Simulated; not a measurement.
## MgO (Fm-3m):H_i (bond centre, by O), thermodynamic levels from a 32-atom cell

Aim: at which Fermi levels does H_i (bond centre, by O) in MgO (Fm-3m) change its charge? The model is a cell of 32 host atoms with 1 H put in.

Method: place-levels on LDA runs: charge-transition levels and formation energies with image-charge correction and potential alignment at the atomic sites; PAW set soft_1.

**What experiment says.**

“Electronic structure of alkaline earth and post-transition metal oxides” (2009, arxiv:0908.1581) quotes from earlier work for MgO, rocksalt (bulk crystal): band gap (literature experimental gap) 7.83 eV [Literature value based on experiment; other listed experimental values range from 7.7 to …].

This is a report of a sequence of runs, with most program output left out.

### Step 1. The starting structure

The cell holds 33 atoms: 16 Mg, 16 O and 1 H. Its edges and angles: a = 7.206 Å, b = 7.206 Å, c = 7.206 Å, α = 109.5°, β = 109.5°, γ = 109.5°. It derives from MgO (space group Fm-3m). Nearest the centre at fractional (0.375, 0.375, 0.500): H33 at 0.00 Å, Mg6 at 1.04 Å, O27 at 1.04 Å, Mg10 at 2.33 Å, O21 at 2.33 Å, O23 at 2.33 Å, O18 at 2.33 Å, Mg7 at 2.33 Å.

Known beforehand: the electronic dielectric constant, 3.24, and the static one, 10.37, from a response run on this crystal (DFPT, PBEsol) at that run's own cell.

The cell's shortest repeat is 7.2 Å.

### Step 2. The runs of each charge state

Levels follow from differences of total energies between charge states, each relaxed by itself.

Each atom starts 0.05 Å or so off its site in a random direction: a symmetric start keeps its symmetry, and would miss off-centre moves and Jahn–Teller distortions. Forces are taken at the zone centre alone. The cell holds 1 electron more than the neutral one, with a uniform background that keeps it neutral on the whole.

The sampling was tested on the host first: at the k-points planned (1x1x1 Gamma-centred) its energy lies 0.017 eV an atom from the dense-mesh value, under the bound of 0.02 eV set for this test; that bounds the host's error, not the defect's.

One state's input; the others differ in charge, spin, start and seed, and in occupations where the table says so.

File qm1.relax/input.yaml:

```yaml
crystal:
  lattice:
    - [-4.16059309, 4.16059309, 4.16059309]
    - [4.16059309, -4.16059309, 4.16059309]
    - [4.16059309, 4.16059309, -4.16059309]
  atoms:
    - { symbol: Mg, position: [0.0, 0.0, 0.0] }
    - { symbol: Mg, position: [0.0, 0.25, 0.75] }
    - { symbol: Mg, position: [0.0, 0.5, 0.5] }
    - { symbol: Mg, position: [0.0, 0.75, 0.25] }
    - { symbol: Mg, position: [0.25, 0.0, 0.75] }
    - { symbol: Mg, position: [0.25, 0.25, 0.5] }
    - { symbol: Mg, position: [0.25, 0.5, 0.25] }
    - { symbol: Mg, position: [0.25, 0.75, 0.0] }
[... 20 atom lines left out ...]
    - { symbol: O, position: [0.75, 0.0, 0.75] }
    - { symbol: O, position: [0.75, 0.25, 0.5] }
    - { symbol: O, position: [0.75, 0.5, 0.25] }
    - { symbol: O, position: [0.75, 0.75, 0.0] }
  supercell: [1, 1, 1]
  defects: [{ interstitial: { symbol: H, position: [0.375, 0.375, 0.5] } }]
total_charge: -1
basis:
  ecutwfc: 420
  xc_grid: 2
hamiltonian:
  xc: lda
  pseudopotentials: { kind: paw, paw: { folder: soft_1 }, xc_functional: pbe }
kpoints:
  mp_grid: { grid: [1, 1, 1] }
scf:
  occupations: { method: fixed }
  max_iter: 100
output:
  forces: true
  charged_corrections: { epsilon: 3.24, static_epsilon: 10.37 }
relax:
  f_tol: 0.01
  max_steps: 80
  random_displacement: { amplitude: 0.05, seed: 5930 }
checkpoint:
  write: "../qm1.relax.run"
  compress: false
  write_wavefunctions: true
  write_every: 100000
```

On the command line:

```console
> dft run input.yaml --threads 8 --pin off --max-ram 15073MiB --backend cpu --events-out ev --progress --plain --runs-dir out
```

The relaxed structure is kept and the sampling changed to a 2×2×2 shifted mesh.

The run of this state that the levels use, under LDA:

File qm1.point/input.yaml:

```yaml
crystal:
  checkpoint: "../qm1.relax.run"
  host: checkpoint
total_charge: -1
basis:
  ecutwfc: 420
  xc_grid: 2
hamiltonian:
  xc: lda
  pseudopotentials: { kind: paw, paw: { folder: soft_1 }, xc_functional: pbe }
kpoints:
  mp_grid: { grid: [2, 2, 2], shift: [0.5, 0.5, 0.5] }
scf:
  occupations: { method: fermi_dirac, width: 0.01 }
  max_iter: 100
output:
  forces: true
  eigenvalues: true
  charged_corrections:
    epsilon: 3.24
    static_epsilon: 10.37
    defect_position: [0.375, 0.375, 0.5]
  eigenstates: { localisation: true }
  populations: true
  band_densities: [{ bands: [v1, v1] }, { bands: [c1, c1] }]
  write_density: true
  write_potential: true
  volumetric_format: npy
checkpoint:
  write: "../qm1.point.run"
  compress: false
  write_wavefunctions: false
  write_every: 100000
```

Relaxations under LDA at the zone centre alone; times on 8 threads of Intel Xeon at 2.80GHz (Skylake/Cascade Lake), shared host:

```csv
charge,moment (μB),occupations,outcome,steps,largest displacement against the far atoms (Å),time
−1,0,fixed,converged,15,1.47,12 s
0,1,fixed,converged,11,0.91,14 s
+1,0,fixed,converged,9,0.94,7.7 s
```

Single points under LDA at a 2×2×2 shifted mesh; times on 8 threads of Intel Xeon at 2.80GHz (Skylake/Cascade Lake), shared host:

```csv
charge,moment (μB),occupations,outcome,time
−1,0,fermi-dirac,converged,3.4 s
0,1,fermi-dirac,converged,6.2 s
+1,0,fermi-dirac,converged,5.3 s
```

Distances (Å) from H33 to the nearest atoms after relaxation with LDA:

```csv
charge,moment (μB),1.,2.,3.,4.,5.,6.
−1,0,Mg 1.76,Mg 1.76,Mg 1.76,Mg 1.76,O 2.05,O 2.05
0,1,O 1.03,Mg 1.89,Mg 1.89,Mg 1.89,O 2.22,O 2.22
+1,0,O 0.99,Mg 1.89,Mg 1.89,Mg 1.89,O 2.13,O 2.13
```

### Step 3. place-levels, LDA, a 2×2×2 shifted mesh

A charged cell interacts with its images and the background, and its potential has another zero than the host's. place-levels removes the first by a point-charge model, screened by the static dielectric constant since the ions have relaxed around the charge, and the second by comparing potentials at atoms far from the defect.

The host is a run of the defect-free crystal in the same cutoffs, grids and k-points, so that basis and sampling errors cancel in part in the differences. Its band edges come from a run of the primitive cell that searches the zone for them. Chemical potentials are energies per atom of H (H2 molecule), run with the same functional and cutoff.

File levels.point.yaml:

```yaml
host:
  run: host.point.run
  levels_from: { run: edges.point.run }
states: [qm1.point.run, q0_M1.point.run, qp1.point.run]
geometry_from:
  qm1.point.run: qm1.relax.run
  q0_M1.point.run: q0_M1.relax.run
  qp1.point.run: qp1.relax.run
chemical_potentials:
  H:
    energy: -15.478537
    dataset: "<sha256 of the dataset>"
epsilon: 3.24
static_epsilon: 10.37
vertical:
  - { from: qm1.point.run, to: qm1.point_neutral.run }
  - { from: qp1.point.run, to: qp1.point_neutral.run }
```

On the command line:

```console
> dft place-levels levels.point.yaml -- --threads 8 --pin off --max-ram 15073MiB
```

Run time: 0.35 s. Hardware: 8 threads of Intel Xeon at 2.80GHz (Skylake/Cascade Lake), shared host.

Under LDA the gap is 5.03 eV, (+1/0) 5.03 (with band filling), (0/−1) 2.72 (with band filling) eV; the steps are inverted, so the lowest state changes at (+1/−1) 3.87 eV.

Levels between the charges placed, in eV above the valence top:

```csv
,gap (eV),(+1/0),(0/−1)
LDA,5.03,5.03,2.72
```

Corrections by state:

```csv
charge,moment (μB),image terms and alignment (eV),band filling (eV),ε used,"over the lowest of its charge, as the program ranks them, band filling apart (eV)"
+1,0.0,0.302,-,10.37,0.000
0,1.0,0.000,-0.618,-,0.000
−1,0.0,0.198,-,10.37,0.000
```

The charged structures listed were also run neutral, and place-levels reads from each pair, by the potential or the spins, how wide the charge is by which they differ; that can be the carrier of either run.

```csv
charge,rms radius (Å),spread where it is widest against the cell (Å),wide from (Å),reading
+1,2.9,1.80,1.02,wide
−1,1.5,0.88,1.02,narrow
```

The neutral runs of these pairs need not share the spin of the lowest neutral state, and very wide values only mean spread over the cell.

From the program's caveats on the states, each cut to its opening words:

- charge +1: it parts from the run at its places by a charge that spreads by about 1.8 Å along one vector (1 Å or more is wide), by its potential at epsilon 3.24, taken for [...]
- charge +1: its alignment with the host at atomic sites is doubtful: the mean over the far sites moves by +0.1150 eV from their farther parts to their nearer, more than [...]
- charge +1: the far atoms show a dipole or second moment of the defect's charge, for which the correction takes or leaves out 0.139 eV: further moments aren't read, and [...]
- charge +1: its displacements don't fall off away from the defect: farther atoms stand 0.032 Å off the host's places
- charge 0 (1 μB): a band-filling correction moves a carrier to the host's band edge, which changes its energy by -0.618 eV
- charge 0 (1 μB): its alignment with the host at atomic sites is doubtful: the mean over the far sites moves by +0.1219 eV from their farther parts to their nearer, more than [...]
- charge 0 (1 μB): the far atoms show a dipole or second moment of the defect's charge, for which the correction takes or leaves out 0.215 eV: further moments aren't read, and [...]
- charge 0 (1 μB): its displacements don't fall off away from the defect: farther atoms stand 0.03 Å off the host's places
- charge 0 (1 μB): its moments are held at its close (magnetization.spin_locking), by a field of 0.088 eV a Bohr magneton, and its energy and levels are of the state that this [...]
- charge −1: how wide its charge is, is not read beside other atoms or cores, and a band state would take no correction
- charge −1: the host's ions (past the first shell or, of a walk that freed a part, those that it held) aren't shown at rest: they stand up to 0.249 Å off their sites, 0.98 [...]
- charge −1: its displacements don't fall off away from the defect: farther atoms stand 0.038 Å off the host's places

The host's formation energy from the elements is -3.046 eV per atom; it sets how far the chemical potentials can move.

Limit set by the element alone; other compounds of these elements are not counted. Chemical potentials from the elements' reference states: Mg 0.00 eV, O -6.09 eV, H 0.00 eV. Formation energies (Mg-rich), with the Fermi level at the valence top and at the conduction bottom (gap 5.03 eV):

```csv
charge,at valence top (eV),at conduction bottom (eV),correction included (eV)
+1,-0.66,4.37,0.30
0,4.37,4.37,-0.62
−1,7.08,2.05,0.20
```

```tsv
Fermi level (eV)	lowest formation energy (eV)
0.00	-0.66
0.46	-0.20
0.91	0.25
1.37	0.71
1.83	1.17
2.28	1.62
2.75	2.08
3.20	2.54
3.66	3.00
4.12	2.97
4.57	2.51
5.03	2.05
```

Limit set by the element alone; other compounds of these elements are not counted. Chemical potentials from the elements' reference states: O 0.00 eV, Mg -6.09 eV, H 0.00 eV. Formation energy by charge state (O-rich; gap 5.03 eV):

```csv
charge,at valence top (eV),at conduction bottom (eV),correction included (eV)
+1,-0.66,4.37,0.30
0,4.37,4.37,-0.62
−1,7.08,2.05,0.20
```

| Fermi level (eV) | lowest formation energy (eV) |
| --- | --- |
| 0.00 | -0.66 |
| 0.46 | -0.20 |
| 0.91 | 0.25 |
| 1.37 | 0.71 |
| 1.83 | 1.17 |
| 2.28 | 1.62 |
| 2.75 | 2.08 |
| 3.20 | 2.54 |
| 3.66 | 3.00 |
| 4.12 | 2.97 |
| 4.57 | 2.51 |
| 5.03 | 2.05 |

### Step 4. The same at the relaxations' own k-points

The relaxations' own energies give the levels at their sampling, for comparison.

File levels.relax_mesh.yaml:

```yaml
host:
  run: host.relax.run
  levels_from: { run: edges.relax.run }
states: [qm1.relax.run, q0_M1.relax.run, qp1.relax.run]
chemical_potentials:
  H:
    energy: -15.478537
    dataset: "<sha256 of the dataset>"
```

On the command line:

```console
> dft place-levels levels.relax_mesh.yaml -- --threads 8 --pin off --max-ram 15073MiB
```

It took 0.14 s on 8 threads.

Levels between neighbouring charges, in eV above the valence top:

```csv
,gap (eV),(+1/0),(0/−1)
the zone centre alone,5.03,4.53,2.94
a 2×2×2 shifted mesh,5.03,5.03,2.72
```

Going from the zone centre alone to a 2×2×2 shifted mesh moves formation energies against the elements by up to 0.50 eV; band-filling terms, which differ between samplings, are in these energies.

### Step 5. Levels against the band edges, LDA, k-mesh 1x1x1 Gamma

File qm1.s0/input.yaml:

```yaml
crystal:
  checkpoint: "../qm1.relax.run"
  host: checkpoint
total_charge: -1
basis:
  ecutwfc: 420
  xc_grid: 2
hamiltonian:
  xc: lda
  pseudopotentials: { kind: paw, paw: { folder: soft_1 }, xc_functional: pbe }
kpoints:
  mp_grid: { grid: [1, 1, 1] }
scf:
  occupations: { method: fixed }
  max_iter: 100
output:
  forces: true
  eigenvalues: true
  charged_corrections:
    epsilon: 3.24
    static_epsilon: 10.37
    defect_position: [0.375, 0.375, 0.5]
checkpoint:
  write: "../qm1.s0.run"
  compress: false
  write_wavefunctions: false
  write_every: 100000
```

The job ended after 1.3 s (8 threads; peak memory 0.47 GiB; 5.7 s of CPU time).

File levels.s0.yaml:

```yaml
host:
  run: host.s0.run
  levels_from: { run: edges.s0.run }
states: [qm1.s0.run, q0_M1.s0.run, qp1.s0.run]
geometry_from:
  qm1.s0.run: qm1.relax.run
  q0_M1.s0.run: q0_M1.relax.run
  qp1.s0.run: qp1.relax.run
chemical_potentials:
  H:
    energy: -15.478537
    dataset: "<sha256 of the dataset>"
```

On the command line:

```console
> dft place-levels levels.s0.yaml -- --threads 8 --pin off --max-ram 15073MiB
```

It took 0.2 s on 8 threads.

Under LDA the gap is 5.03 eV, (+1/0) 4.53, (0/−1) 2.94 eV; the steps are inverted, so the lowest state changes at (+1/−1) 3.73 eV.

### Step 6. Placing the levels, LDA, k-mesh 1x1x1 quarter point

The energy is taken again at one point at (¼, ¼, ¼), on the same structure.

qm1.s1/input.yaml, as its differences from qm1.s0/input.yaml of step 5:

```diff
@@ -11,5 +11,5 @@
 kpoints:
-  mp_grid: { grid: [1, 1, 1] }
+  mp_grid: { grid: [1, 1, 1], shift: [0.25, 0.25, 0.25] }
 scf:
-  occupations: { method: fixed }
+  occupations: { method: fermi_dirac, width: 0.01 }
   max_iter: 100
@@ -23,3 +23,3 @@
 checkpoint:
-  write: "../qm1.s0.run"
+  write: "../qm1.s1.run"
   compress: false
```

Run time: 2 s. Hardware: 8 threads; peak memory 0.6 GiB; 9.9 s of CPU time.

File levels.s1.yaml:

```yaml
host:
  run: host.s1.run
  levels_from: { run: edges.s1.run }
states: [qm1.s1.run, q0_M1.s1.run, qp1.s1.run]
geometry_from:
  qm1.s1.run: qm1.relax.run
  q0_M1.s1.run: q0_M1.relax.run
  qp1.s1.run: qp1.relax.run
chemical_potentials:
  H:
    energy: -15.478537
    dataset: "<sha256 of the dataset>"
```

On the command line:

```console
> dft place-levels levels.s1.yaml -- --threads 8 --pin off --max-ram 15073MiB
```

Elapsed: 0.21 s, on 8 threads.

Under LDA the gap is 5.03 eV, (+1/0) 5.03 (with band filling), (0/−1) 2.72 (with band filling) eV; the steps are inverted, so the lowest state changes at (+1/−1) 3.87 eV; the stage before (LDA, at other k-points) gave a gap of 5.03 eV and levels within 0.50 eV of these.

### Step 7. Placing the levels, LDA, k-mesh 1x1x1 zone corner

The energy is taken again at a 1×1×1 shifted mesh, on the same structure.

qm1.s2/input.yaml, as its differences from qm1.s1/input.yaml of step 6:

```diff
@@ -11,3 +11,3 @@
 kpoints:
-  mp_grid: { grid: [1, 1, 1], shift: [0.25, 0.25, 0.25] }
+  mp_grid: { grid: [1, 1, 1], shift: [0.5, 0.5, 0.5] }
 scf:
@@ -23,3 +23,3 @@
 checkpoint:
-  write: "../qm1.s1.run"
+  write: "../qm1.s2.run"
   compress: false
```

Run time: 1.5 s. Hardware: 8 threads; peak memory 0.56 GiB.

File levels.s2.yaml:

```yaml
host:
  run: host.s2.run
  levels_from: { run: edges.s2.run }
states: [qm1.s2.run, q0_M1.s2.run, qp1.s2.run]
geometry_from:
  qm1.s2.run: qm1.relax.run
  q0_M1.s2.run: q0_M1.relax.run
  qp1.s2.run: qp1.relax.run
chemical_potentials:
  H:
    energy: -15.478537
    dataset: "<sha256 of the dataset>"
```

On the command line:

```console
> dft place-levels levels.s2.yaml -- --threads 8 --pin off --max-ram 15073MiB
```

Wall time 0.21 s (8 threads).

Under LDA the gap is 5.03 eV, (+1/0) 5.03 (with band filling), (0/−1) 2.70 (with band filling) eV; the steps are inverted, so the lowest state changes at (+1/−1) 3.87 eV; the stage before (LDA, at other k-points) gave a gap of 5.03 eV and levels within 0.01 eV of these.

(Continued in part 2 of 2.)

[Logs are printed without paths, hosts, clocks, repeated set-up lines and the standing remarks that a program may print on its own settings, such as how far it seeks lower states.]

[Hosts, paths, dates, database ids (printed as entryN), source tags and the programs' standing remarks are cut or masked in the printed files.]

[Where a table of states has a column of steps, it counts the stored structures, which are thinned; the runs took as many ionic steps or more.]

[A defect's name tells the site on which it was built; relaxed atoms can leave that site.]

[For some hosts the program warned that the k-mesh of the response run may be too coarse for force constants and the static dielectric constant; such warnings are not shown here.]
